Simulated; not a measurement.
# KTaO3 (Pm-3m): least direct gap against volume

The cell of KTaO3 (Pm-3m) is scaled evenly and the response computed anew at each volume, on one mesh. The atoms keep their fractional positions.

Cell: a, b, c = 3.988, 3.988, 3.988 Å (primitive vectors), 5 atoms.

Method: PBE, independent particles, k-mesh 6×6×6 with interpolation inside its cells, Gaussian parameter 0.1 eV.

Launch of the response step: `dft run input.yaml --threads 4 --pin off --max-ram 8192MiB --backend cpu --events-out ev --progress --plain --runs-dir out`. The series took 59 s in all, on 4 threads of Intel(R) Xeon(R) Platinum 8488C (Sapphire Rapids) (shared host).

| V/V₀ | V (Å³, primitive cell) | least direct gap (eV) |
| --- | --- | --- |
| 0.94 | 59.63 | 2.9253 |
| 0.96 | 60.90 | 2.8976 |
| 0.98 | 62.17 | 2.8658 |
| 1.00 | 63.44 | 2.8321 |
| 1.02 | 64.71 | ? |
| 1.04 | 65.98 | 2.7568 |
| 1.06 | 67.25 | 2.7163 |

For small changes the quantity should be close to linear in ln V.

Working, on the rows shown:

| x = ln(V/V₀) | y = least direct gap |
| --- | --- |
| -0.0618754 | 2.9253 |
| -0.040822 | 2.8976 |
| -0.0202027 | 2.8658 |
| 0 | 2.8321 |
| 0.0392207 | 2.7568 |
| 0.0582689 | 2.7163 |

Means: x̄ = -0.0042351, ȳ = 2.8323. Σ(x − x̄)(y − ȳ) = -0.01882, Σ(x − x̄)² = 0.01073. Slope = -0.01882 / 0.01073 = -1.754; intercept = ȳ − slope · x̄ = 2.8249. The line misses the rows shown by up to 0.0081 eV, in a bent pattern, so a parabola y = c₀ + c₁x + c₂x² is fitted. The sums Σx = -0.025410484, Σx² = 0.01083668, Σx³ = -5.4996727e-05, Σx⁴ = 3.1495593e-05, Σy = 16.9939, Σxy = -0.090787351 and Σx²y = 0.030661287 in the three normal equations give c₀ = 2.8321, c₁ = -1.757, c₂ = -3.994; the parabola misses the rows by at most 0.00043 eV.

Question: Predict the last column of the withheld row from the fit.

Answer: At x = 0.019803 the parabola gives y = 2.7957 eV. The run gave 2.7954 eV, so the interpolation is off by 0.00032 eV, 0.2 % of the range in the table.

Between the rows on either side of x = 0 the slope is (2.7954 − 2.8658) / (0.019803 − (-0.020203)) = -1.76. That is a volume deformation potential of -1.8 eV: the least direct gap on this mesh widens by 18 meV for each per cent of compression. PBE gaps are as a rule too small. Spin-orbit coupling is left out.
